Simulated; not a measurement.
**Be3N2 (P6_3/mmc): N_i (9-fold void), q = 0**

Aim: the structure, spin and electronic states of N_i (9-fold void) in Be3N2 (P6_3/mmc) with charge 0. The model is a cell of 120 host atoms with 1 N put in.

Method: plane-wave PAW DFT, PBEsol; relaxation and single points of a defect supercell.

### Step 1. Starting point

The cell holds 121 atoms: 72 Be and 49 N. Its edges and angles: a = 9.829 Å, b = 9.829 Å, c = 9.710 Å, α = 90.0°, β = 90.0°, γ = 120.0°. It derives from Be3N2 (space group P6_3/mmc). Nearest the centre at fractional (0.500, 0.833, 0.836): N121 at 0.00 Å, N118 at 1.84 Å, Be107 at 1.84 Å, Be48 at 1.84 Å, N60 at 1.84 Å, N89 at 1.84 Å, Be76 at 1.84 Å, Be97 at 1.84 Å.

Known beforehand: the electronic dielectric constant, (4.54, 4.54, 5.47), and the static one, (11.71, 11.71, 32.82), from a response run on this crystal (DFPT, PBEsol) at that run's own cell.

The cell's shortest repeat is 9.7 Å.

Spin is on, and the cell's moment is fixed at 1 μB.

### Step 2. Relaxation, PBEsol

Random displacements of about 0.05 Å break the site symmetry at the start, so that the relaxation can reach a distorted minimum if there is one. Forces are taken at one point at (¼, ¼, ¼). The electron count is odd, so at least one spin is unpaired; this run locks the moment at 1 μB.

The input, q0_M1.relax/input.yaml:

```yaml
crystal:
  lattice:
    - [8.51188336, 4.91433815, 0.0]
    - [-8.51188336, 4.91433815, 0.0]
    - [0.0, 0.0, 9.71005664]
  atoms:
    - { symbol: Be, position: [0.0, 0.33333333, 0.07824696] }
    - { symbol: Be, position: [0.16666667, 0.16666667, 0.07824696] }
    - { symbol: Be, position: [0.33333333, 0.0, 0.07824696] }
    - { symbol: Be, position: [0.0, 0.16666667, 0.57824696] }
    - { symbol: Be, position: [0.16666667, 0.0, 0.57824696] }
    - { symbol: Be, position: [0.33333333, 0.33333333, 0.57824696] }
    - { symbol: Be, position: [0.0, 0.16666667, 0.92175304] }
    - { symbol: Be, position: [0.16666667, 0.0, 0.92175304] }
    - { symbol: Be, position: [0.33333333, 0.33333333, 0.92175304] }
    - { symbol: Be, position: [0.0, 0.33333333, 0.42175304] }
    - { symbol: Be, position: [0.16666667, 0.16666667, 0.42175304] }
    - { symbol: Be, position: [0.33333333, 0.0, 0.42175304] }
    - { symbol: Be, position: [0.0, 0.0, 0.25] }
    - { symbol: Be, position: [0.16666667, 0.33333333, 0.25] }
    - { symbol: Be, position: [0.33333333, 0.16666667, 0.25] }
    - { symbol: Be, position: [0.0, 0.0, 0.75] }
    - { symbol: Be, position: [0.16666667, 0.33333333, 0.75] }
    - { symbol: Be, position: [0.33333333, 0.16666667, 0.75] }
    - { symbol: "N", position: [0.0, 0.0, 0.0] }
    - { symbol: "N", position: [0.16666667, 0.33333333, 0.0] }
    - { symbol: "N", position: [0.33333333, 0.16666667, 0.0] }
    - { symbol: "N", position: [0.0, 0.0, 0.5] }
    - { symbol: "N", position: [0.16666667, 0.33333333, 0.5] }
    - { symbol: "N", position: [0.33333333, 0.16666667, 0.5] }
    - { symbol: "N", position: [0.0, 0.33333333, 0.25] }
    - { symbol: "N", position: [0.16666667, 0.16666667, 0.25] }
    - { symbol: "N", position: [0.33333333, 0.0, 0.25] }
    - { symbol: "N", position: [0.0, 0.16666667, 0.75] }
    - { symbol: "N", position: [0.16666667, 0.0, 0.75] }
    - { symbol: "N", position: [0.33333333, 0.33333333, 0.75] }
    - { symbol: Be, position: [0.0, 0.83333333, 0.07824696] }
    - { symbol: Be, position: [0.16666667, 0.66666667, 0.07824696] }
    - { symbol: Be, position: [0.33333333, 0.5, 0.07824696] }
    - { symbol: Be, position: [0.0, 0.66666667, 0.57824696] }
    - { symbol: Be, position: [0.16666667, 0.5, 0.57824696] }
    - { symbol: Be, position: [0.33333333, 0.83333333, 0.57824696] }
    - { symbol: Be, position: [0.0, 0.66666667, 0.92175304] }
    - { symbol: Be, position: [0.16666667, 0.5, 0.92175304] }
    - { symbol: Be, position: [0.33333333, 0.83333333, 0.92175304] }
    - { symbol: Be, position: [0.0, 0.83333333, 0.42175304] }
    - { symbol: Be, position: [0.16666667, 0.66666667, 0.42175304] }
    - { symbol: Be, position: [0.33333333, 0.5, 0.42175304] }
    - { symbol: Be, position: [0.0, 0.5, 0.25] }
    - { symbol: Be, position: [0.16666667, 0.83333333, 0.25] }
    - { symbol: Be, position: [0.33333333, 0.66666667, 0.25] }
    - { symbol: Be, position: [0.0, 0.5, 0.75] }
    - { symbol: Be, position: [0.16666667, 0.83333333, 0.75] }
    - { symbol: Be, position: [0.33333333, 0.66666667, 0.75] }
    - { symbol: "N", position: [0.0, 0.5, 0.0] }
    - { symbol: "N", position: [0.16666667, 0.83333333, 0.0] }
    - { symbol: "N", position: [0.33333333, 0.66666667, 0.0] }
    - { symbol: "N", position: [0.0, 0.5, 0.5] }
    - { symbol: "N", position: [0.16666667, 0.83333333, 0.5] }
    - { symbol: "N", position: [0.33333333, 0.66666667, 0.5] }
    - { symbol: "N", position: [0.0, 0.83333333, 0.25] }
    - { symbol: "N", position: [0.16666667, 0.66666667, 0.25] }
    - { symbol: "N", position: [0.33333333, 0.5, 0.25] }
    - { symbol: "N", position: [0.0, 0.66666667, 0.75] }
    - { symbol: "N", position: [0.16666667, 0.5, 0.75] }
    - { symbol: "N", position: [0.33333333, 0.83333333, 0.75] }
    - { symbol: Be, position: [0.5, 0.33333333, 0.07824696] }
    - { symbol: Be, position: [0.66666667, 0.16666667, 0.07824696] }
    - { symbol: Be, position: [0.83333333, 0.0, 0.07824696] }
    - { symbol: Be, position: [0.5, 0.16666667, 0.57824696] }
    - { symbol: Be, position: [0.66666667, 0.0, 0.57824696] }
    - { symbol: Be, position: [0.83333333, 0.33333333, 0.57824696] }
    - { symbol: Be, position: [0.5, 0.16666667, 0.92175304] }
    - { symbol: Be, position: [0.66666667, 0.0, 0.92175304] }
    - { symbol: Be, position: [0.83333333, 0.33333333, 0.92175304] }
    - { symbol: Be, position: [0.5, 0.33333333, 0.42175304] }
    - { symbol: Be, position: [0.66666667, 0.16666667, 0.42175304] }
    - { symbol: Be, position: [0.83333333, 0.0, 0.42175304] }
    - { symbol: Be, position: [0.5, 0.0, 0.25] }
    - { symbol: Be, position: [0.66666667, 0.33333333, 0.25] }
    - { symbol: Be, position: [0.83333333, 0.16666667, 0.25] }
    - { symbol: Be, position: [0.5, 0.0, 0.75] }
    - { symbol: Be, position: [0.66666667, 0.33333333, 0.75] }
    - { symbol: Be, position: [0.83333333, 0.16666667, 0.75] }
    - { symbol: "N", position: [0.5, 0.0, 0.0] }
    - { symbol: "N", position: [0.66666667, 0.33333333, 0.0] }
    - { symbol: "N", position: [0.83333333, 0.16666667, 0.0] }
    - { symbol: "N", position: [0.5, 0.0, 0.5] }
    - { symbol: "N", position: [0.66666667, 0.33333333, 0.5] }
    - { symbol: "N", position: [0.83333333, 0.16666667, 0.5] }
    - { symbol: "N", position: [0.5, 0.33333333, 0.25] }
    - { symbol: "N", position: [0.66666667, 0.16666667, 0.25] }
    - { symbol: "N", position: [0.83333333, 0.0, 0.25] }
    - { symbol: "N", position: [0.5, 0.16666667, 0.75] }
    - { symbol: "N", position: [0.66666667, 0.0, 0.75] }
    - { symbol: "N", position: [0.83333333, 0.33333333, 0.75] }
    - { symbol: Be, position: [0.5, 0.83333333, 0.07824696] }
    - { symbol: Be, position: [0.66666667, 0.66666667, 0.07824696] }
    - { symbol: Be, position: [0.83333333, 0.5, 0.07824696] }
    - { symbol: Be, position: [0.5, 0.66666667, 0.57824696] }
    - { symbol: Be, position: [0.66666667, 0.5, 0.57824696] }
    - { symbol: Be, position: [0.83333333, 0.83333333, 0.57824696] }
    - { symbol: Be, position: [0.5, 0.66666667, 0.92175304] }
    - { symbol: Be, position: [0.66666667, 0.5, 0.92175304] }
    - { symbol: Be, position: [0.83333333, 0.83333333, 0.92175304] }
    - { symbol: Be, position: [0.5, 0.83333333, 0.42175304] }
    - { symbol: Be, position: [0.66666667, 0.66666667, 0.42175304] }
    - { symbol: Be, position: [0.83333333, 0.5, 0.42175304] }
    - { symbol: Be, position: [0.5, 0.5, 0.25] }
    - { symbol: Be, position: [0.66666667, 0.83333333, 0.25] }
    - { symbol: Be, position: [0.83333333, 0.66666667, 0.25] }
    - { symbol: Be, position: [0.5, 0.5, 0.75] }
    - { symbol: Be, position: [0.66666667, 0.83333333, 0.75] }
    - { symbol: Be, position: [0.83333333, 0.66666667, 0.75] }
    - { symbol: "N", position: [0.5, 0.5, 0.0] }
    - { symbol: "N", position: [0.66666667, 0.83333333, 0.0] }
    - { symbol: "N", position: [0.83333333, 0.66666667, 0.0] }
    - { symbol: "N", position: [0.5, 0.5, 0.5] }
    - { symbol: "N", position: [0.66666667, 0.83333333, 0.5] }
    - { symbol: "N", position: [0.83333333, 0.66666667, 0.5] }
    - { symbol: "N", position: [0.5, 0.83333333, 0.25] }
    - { symbol: "N", position: [0.66666667, 0.66666667, 0.25] }
    - { symbol: "N", position: [0.83333333, 0.5, 0.25] }
    - { symbol: "N", position: [0.5, 0.66666667, 0.75] }
    - { symbol: "N", position: [0.66666667, 0.5, 0.75] }
    - { symbol: "N", position: [0.83333333, 0.83333333, 0.75] }
    - { symbol: "N", position: [0.5, 0.833333, 0.835757] }
  host:
    repeats: [2, 2, 1]
    atoms:
      - { symbol: Be, position: [0.0, 0.66666667, 0.07824696] }
      - { symbol: Be, position: [0.33333333, 0.33333333, 0.07824696] }
      # ... 28 more atoms of the perfect host
basis:
  ecutwfc: 420
  xc_grid: 2
hamiltonian:
  xc: pbesol
kpoints:
  mp_grid: { grid: [1, 1, 1], shift: [0.25, 0.25, 0.25] }
magnetization:
  spin_polarized: true
  initial_magnetization: 1
  spin_locking: { lock_magnetization: hard }
scf:
  occupations: { method: fixed }
  max_iter: 100
output:
  forces: true
  charged_corrections:
    epsilon: [4.54, 4.54, 5.47]
    static_epsilon: [11.71, 11.71, 32.82]
    defect_position: [0.5, 0.833333, 0.835757]
relax:
  f_tol: 0.02
  max_steps: 80
  random_displacement: { amplitude: 0.05, seed: 1653 }
checkpoint:
  write: "../q0_M1.relax.run"
  compress: false
  write_wavefunctions: true
  write_every: 100000
```

Command:

```bash
> dft run input.yaml --threads 4 --pin off --max-ram 7536MiB --backend cpu --events-out ev --progress --plain --runs-dir out
```

Numbers of over 12 decimals in the logs are rounded to 6 here.

The program printed:

```text
[... repeated set-up lines and file paths are left out, and long positions are rounded to six places ...]
Engine: dft, x86_64-unknown-linux-gnu
Pseudopotentials: kind: paw
Pseudopotential: Be, paw, valence charge 2, recommended cutoff 420 eV (normal), Be.paw
Pseudopotential: N, paw, valence charge 5, recommended cutoff 420 eV (normal), N.paw
Functional definition: PBEsol
  exchange = pbesol_x
  correlation = pbesol_c
Crystal: 121 atoms, lattice volume = 812.349 Å³
Basis set: ecut = 420 eV, 15933 PW (Γ), exchange–correlation on 144×144×144 points (8 copies of the dense FFT grid, shifted against one another)
Bands: 316, of which v1, the nominal top of the filled ones, is band 195 counted from 1 (194 counted from 0)
Symmetry: 1 space group operations
k-points: 1
Non-local potential: Be, projectors of the file, l = 0: 2, l = 1: 2, l = 2: 1
Non-local potential: N, projectors of the file, l = 0: 2, l = 1: 2, l = 2: 1
PAW form: soft (Blöchl's): semilocal exchange-correlation on the pseudo side does not see the compensation charge
PAW frozen core: Be, regenerated for the run's functional, and the local potential with it (the file was generated under x = pbe(κ = 0.804, μ = 0.219515), c = pbe(β = 0.066725))
PAW frozen core: N, regenerated for the run's functional, and the local potential with it (the file was generated under x = pbe(κ = 0.804, μ = 0.219515), c = pbe(β = 0.066725))
PAW one-centre angular grid: Be, 110 points (default); XC on 64 Gauss nodes
PAW one-centre angular grid: N, 110 points (default); XC on 64 Gauss nodes
Initial density: superposition of atomic densities (chi_scale 0.1, normalization cell, long waves kept (reshape's long-wave potential 0.21 eV rms))
Starting moments: Σ|m| = 1 μB on 121 of 121 sites
Initial wavefunctions: pseudopotential atomic-orbital guess
Functional: x = pbesol(κ = 0.804, μ = 0.123457), c = pbesol(β = 0.046)
SCF iter   1: F=—  HF=-25211.970563 eV  |F-HF|=—  |Δ(HF+E_count)|=         —  Δρ=6.08e-2 (↑6.04e-2 ↓6.08e-2)  dr2=1.35e2  dr2_m=3.92e-1  M=1.000 μB ∫|m|=1.002 μB  β_m=0.30  ethr=3.10e-3  ⟨swp⟩=6.0  Hψ=2330  notcnv=0  defer=236
preconditioner: auto → Resta (q_TF=auto, 2.413 Å⁻¹)  ε∞=3.5  [insulator: Δε(μ)=0.113 eV  Ē_g=16.360 eV  n_scr=198 (ndim 8)  ℏωp=25.7 eV  f_vac=0.000  ε∞_Penn≈3.5]
spin=Collinear: Resta preconditioning applied to the charge; magnetization (m = ρ↑ − ρ↓) channel mixes plain (no charge-response kernel on spin).
SCF iter   2: F=—  HF=-25180.758723 eV  |F-HF|=—  |Δ(HF+E_count)|=    3.12e1  Δρ=3.20e-2 (↑3.20e-2 ↓3.19e-2)  dr2=3.66e1  dr2_m=1.99e-1  M=1.000 μB ∫|m|=1.009 μB  β_m=0.45  ethr=3.10e-3  ⟨swp⟩=2.0  Hψ=1033  notcnv=0  defer=237
SCF iter   3: F=—  HF=-25171.532399 eV  |F-HF|=—  |Δ(HF+E_count)|=    9.23e0  Δρ=1.90e-2 (↑1.89e-2 ↓1.90e-2)  dr2=6.77e0  dr2_m=2.50e-2  M=1.000 μB ∫|m|=1.046 μB  β_m=0.55  ethr=3.10e-3  ⟨swp⟩=2.0  Hψ=1043  notcnv=0  defer=237
SCF iter   4: F=—  HF=-25171.454195 eV  |F-HF|=—  |Δ(HF+E_count)|=   7.82e-2  Δρ=1.24e-2 (↑1.24e-2 ↓1.15e-2)  dr2=3.77e0  dr2_m=1.71e-2  M=1.000 μB ∫|m|=1.064 μB  β_m=0.53  ethr=1.74e-3  ⟨swp⟩=2.5  Hψ=793  notcnv=0  defer=239
SCF iter   5: F=—  HF=-25171.049633 eV  |F-HF|=—  |Δ(HF+E_count)|=   4.05e-1  Δρ=9.97e-3 (↑9.88e-3 ↓9.97e-3)  dr2=1.43e0  dr2_m=5.65e-3  M=1.000 μB ∫|m|=1.065 μB  β_m=0.46  ethr=9.70e-4  ⟨swp⟩=2.0  Hψ=655  notcnv=0  defer=239
SCF iter   6: F=—  HF=-25170.914427 eV  |F-HF|=—  |Δ(HF+E_count)|=   1.35e-1  Δρ=7.26e-3 (↑7.26e-3 ↓6.97e-3)  dr2=8.95e-1  dr2_m=3.78e-3  M=1.000 μB ∫|m|=1.087 μB  β_m=0.59  ethr=3.68e-4  ⟨swp⟩=2.0  Hψ=404  notcnv=0  defer=238
SCF iter   7: F=—  HF=-25170.784402 eV  |F-HF|=—  |Δ(HF+E_count)|=   1.30e-1  Δρ=5.15e-3 (↑5.15e-3 ↓4.68e-3)  dr2=3.86e-1  dr2_m=2.42e-2  M=1.000 μB ∫|m|=1.184 μB  β_m=0.79  ethr=2.30e-4  ⟨swp⟩=2.0  Hψ=404  notcnv=0  defer=238
SCF iter   8: F=—  HF=-25170.845870 eV  |F-HF|=—  |Δ(HF+E_count)|=   6.15e-2  Δρ=6.96e-3 (↑6.72e-3 ↓6.96e-3)  dr2=3.14e-1  dr2_m=2.28e-1  M=1.000 μB ∫|m|=1.734 μB  β_m=0.80  ethr=9.93e-5  ⟨swp⟩=2.5  Hψ=1042  notcnv=0  defer=239
SCF iter   9: F=—  HF=-25170.915832 eV  |F-HF|=—  |Δ(HF+E_count)|=   7.00e-2  Δρ=5.07e-3 (↑4.70e-3 ↓5.07e-3)  dr2=1.70e-1  dr2_m=1.11e-1  M=1.000 μB ∫|m|=1.761 μB  β_m=0.90  ethr=8.07e-5  ⟨swp⟩=2.5  Hψ=791  notcnv=0  defer=236
SCF iter  10: F=—  HF=-25170.964615 eV  |F-HF|=—  |Δ(HF+E_count)|=   4.88e-2  Δρ=2.20e-3 (↑1.51e-3 ↓2.20e-3)  dr2=3.55e-2  dr2_m=1.61e-2  M=1.000 μB ∫|m|=1.773 μB  β_m=0.72  ethr=4.36e-5  ⟨swp⟩=3.0  Hψ=795  notcnv=0  defer=239
SCF iter  11: F=—  HF=-25170.969150 eV  |F-HF|=—  |Δ(HF+E_count)|=   4.54e-3  Δρ=1.61e-3 (↑1.13e-3 ↓1.61e-3)  dr2=2.01e-2  dr2_m=6.57e-3  M=1.000 μB ∫|m|=1.809 μB  β_m=0.86  ethr=9.12e-6  ⟨swp⟩=3.0  Hψ=1044  notcnv=0  defer=239
SCF iter  12: F=—  HF=-25170.972662 eV  |F-HF|=—  |Δ(HF+E_count)|=   3.51e-3  Δρ=1.27e-3 (↑8.81e-4 ↓1.27e-3)  dr2=1.35e-2  dr2_m=3.49e-3  M=1.000 μB ∫|m|=1.827 μB  β_m=0.92  ethr=5.16e-6  ⟨swp⟩=2.0  Hψ=790  notcnv=0  defer=238
SCF iter  13: F=—  HF=-25170.974506 eV  |F-HF|=—  |Δ(HF+E_count)|=   1.84e-3  Δρ=1.07e-3 (↑7.28e-4 ↓1.07e-3)  dr2=7.80e-3  dr2_m=2.72e-3  M=1.000 μB ∫|m|=1.841 μB  β_m=0.12  ethr=3.48e-6  ⟨swp⟩=3.0  Hψ=795  notcnv=0  defer=239
[...]
relax step   7: F+E_penalty+E_count = -25179.33219640 eV  Δ(F+E_penalty+E_count) = -6.131e-1 eV  max|allowed force component| = 1.237e0 eV/Å  Δτ_max = 0.2000 Å  (6 SCF iters, dr2 threshold 1.00e-4 eV, accepted)
relax step   8: F+E_penalty+E_count = -25179.39652947 eV  Δ(F+E_penalty+E_count) = -6.433e-2 eV  max|allowed force component| = 4.086e0 eV/Å  Δτ_max = 0.2000 Å  (6 SCF iters, dr2 threshold 1.00e-4 eV, accepted)
relax step   9: F+E_penalty+E_count = -25179.63258630 eV  Δ(F+E_penalty+E_count) = -2.361e-1 eV  max|allowed force component| = 1.309e0 eV/Å  Δτ_max = 0.2000 Å  (6 SCF iters, dr2 threshold 1.00e-4 eV, accepted)
relax step  10: F+E_penalty+E_count = -25179.73843361 eV  Δ(F+E_penalty+E_count) = -1.058e-1 eV  max|allowed force component| = 3.111e-1 eV/Å  Δτ_max = 0.1540 Å  (6 SCF iters, dr2 threshold 1.00e-4 eV, accepted)
relax step  11: F+E_penalty+E_count = -25179.70692327 eV  Δ(F+E_penalty+E_count) = +3.151e-2 eV  max|allowed force component| = 8.214e-1 eV/Å  Δτ_max = 0.2000 Å  (7 SCF iters, dr2 threshold 6.05e-6 eV, rejected (line search))
relax step  12: F+E_penalty+E_count = -25179.76495042 eV  Δ(F+E_penalty+E_count) = -2.652e-2 eV  max|allowed force component| = 4.299e-1 eV/Å  Δτ_max = 0.0975 Å  (9 SCF iters, accepted)
relax step  13: F+E_penalty+E_count = -25179.79200673 eV  Δ(F+E_penalty+E_count) = -2.706e-2 eV  max|allowed force component| = 1.266e-1 eV/Å  Δτ_max = 0.0824 Å  (7 SCF iters, dr2 threshold 1.16e-5 eV, accepted)
relax step  14: F+E_penalty+E_count = -25179.79496528 eV  Δ(F+E_penalty+E_count) = -2.959e-3 eV  max|allowed force component| = 5.849e-2 eV/Å  Δτ_max = 0.0311 Å  (7 SCF iters, dr2 threshold 1.39e-6 eV, accepted)
[...]
relax step  15: F+E_penalty+E_count = -25179.79541262 eV  Δ(F+E_penalty+E_count) = -4.473e-4 eV  max|allowed force component| = 1.334e-2 eV/Å  Δτ_max = 0.0089 Å  (7 SCF iters, accepted)
NSCF: frozen V_eff on 1 k-points
the band table was solved once a step of the walk had ended and its energy, with any forces and stress, was formed, with the checks that follow a solve (3241 applications of the Hamiltonian). They found nothing against the state; [...]
SCF converged after 7 iterations
Stability checked in part: among states of this total moment the steps that led to this state did not find it unstable. No probe was made; neither looks for a lower state of another moment (fixed_total_moment; see scf.lower_state_search)
Magnetization: 1.0000 μB (195.0000 up, 194.0000 down)
Absolute magnetization: 1.0817 μB (∫|ρ↑−ρ↓|, with the PAW one-centre terms)
Spin contamination: 0.0019 ħ² per cell (⟨S²⟩ above its minimum at these occupations)
Per-site moments (μB) at R_I (Å): [(-4.73598618331621e-5, 0.676730), (2.2693151846813638e-5, 0.685619), (0.00041439, 0.681333), [... 118 left out ...]
Free energy (F): -25179.795413 eV
Harris-Foulkes:  -25179.795413 eV  (|F-HF|=1.31e-10)
Internal energy: -25179.795413 eV  (E = F + TS)
E sigma→0 (E₀):  -25179.795413 eV
Fermi energy:    9.144029 (↑ 9.144029, ↓ 9.132993) eV
--- Per-component energies (eV) ---
  E_band       = 704.058848
  E_kinetic    = 8128.477942
  E_local      = -9951.240174  (includes V_loc(G=0)·N_el)
  E_nonlocal   = 2572.450550
  E_hartree    = 3168.467129
  E_xc         = -4402.019644
  E_vxc        = -5318.426324  (∫ρ·V_xc dr)
  E_paw        = -10146.373181  (= ΣΔE_a)
  E_vpaw       = -1064.141943  (= ΣTr[D̂ρ^β])
  E_aug_tail   = 0.004729  (compensation charges beyond the density's cutoff)
  E_ewald      = -14551.625861
  E_core_change = 2.063098  (= ΣΔE_core)
  E_smearing   = -0.000000  (= −TS)
  E_closure    = -0.000000  (closes the sum)
  Σ components = -25179.795413   (vs F -25179.795413, Δ=0.00e0)
--- Forces (eV/Å), atoms counted from 1 ---
  atom   1  Be    -0.00036254     0.00188478     0.00037170
  atom   2  Be    -0.00069830    -0.00143881     0.00180471
  [... 36 atoms left out ...]
  atom  39  Be    -0.00092278     0.00061266     0.00232586
  [... 8 atoms left out ...]
  atom  48  Be     0.00057887    -0.00101256    -0.00086874
  [... 11 atoms left out ...]
  atom  60  N      0.00056016     0.00269424    -0.00061964
  [... 7 atoms left out ...]
  atom  68  Be     0.00087817     0.00467455     0.00216218
  [... 7 atoms left out ...]
  atom  76  Be     0.00532815     0.00332543    -0.00196942
  [... 12 atoms left out ...]
  atom  89  N     -0.00077073     0.00647637     0.00452271
  [... 7 atoms left out ...]
  atom  97  Be     0.00111246     0.00047114    -0.00086569
  [... 9 atoms left out ...]
  atom 107  Be    -0.00355546     0.00337734    -0.00018437
  [... 10 atoms left out ...]
  atom 118  N     -0.00034492    -0.00274266     0.00126055
  [... 2 atoms left out ...]
  atom 121  N     -0.00287762     0.00324006    -0.00300493
  max |Σ_I F_I| component: 6.99e-5 eV/Å
--- Band table (eV) ---
  k-point 0 ↑: bands = ["-10.7394", "-8.1220", "-7.8724", "-7.8496", [... 308 left out ...] "19.6630", "19.7075", "19.7581", "19.7668"]
  k-point 0 ↓: bands = ["-10.3400", "-8.1178", "-7.8697", "-7.8420", [... 308 left out ...] "19.6697", "19.7159", "19.7720", "19.7729"]
--- Relaxed structure (15 steps of the walk, 14 accepted, 0 SCFs on fresh bases) ---
  F+E_penalty+E_count = -25179.79541262 eV   max|allowed force component| = 1.334e-2 eV/Å
  atoms:
    - { symbol: Be, position: [-0.005313, 0.327356, 0.078633] }
    - { symbol: Be, position: [0.170530, 0.165281, 0.080148] }
    [... 36 atoms left out ...]
    - { symbol: Be, position: [0.329876, 0.833058, 0.923082] }
    [... 8 atoms left out ...]
    - { symbol: Be, position: [0.330498, 0.663231, 0.761449] }
    [... 11 atoms left out ...]
    - { symbol: N, position: [0.321516, 0.825023, 0.750061] }
    [... 7 atoms left out ...]
    - { symbol: Be, position: [0.659749, -0.007504, 0.950681] }
    [... 7 atoms left out ...]
    - { symbol: Be, position: [0.485106, -0.012422, 0.740826] }
    [... 12 atoms left out ...]
    - { symbol: N, position: [0.721715, 0.054228, 0.697529] }
    [... 7 atoms left out ...]
    - { symbol: Be, position: [0.500385, 0.662664, 0.923114] }
    [... 9 atoms left out ...]
    - { symbol: Be, position: [0.654988, 0.818162, 0.740757] }
    [... 10 atoms left out ...]
    - { symbol: N, position: [0.492441, 0.654476, 0.750082] }
    [... 2 atoms left out ...]
    - { symbol: N, position: [0.622549, 0.955496, 0.794282] }
```

It took 4.4 min on 4 threads of Intel Xeon Platinum 8488C (Sapphire Rapids), shared host; peak memory 3 GiB; 17 min of CPU time.

[end of part 1 of 3]

[Logs are printed without paths, hosts, clocks, repeated set-up lines and the standing remarks that a program may print on its own settings, such as how far it seeks lower states.]

[Hosts, paths, dates, database ids (printed as entryN), source tags and the programs' standing remarks are cut or masked in the printed files.]

[A defect's name tells the site on which it was built; relaxed atoms can leave that site.]

[For some hosts the program warned that the k-mesh of the response run may be too coarse for force constants and the static dielectric constant; such warnings are not shown here.]
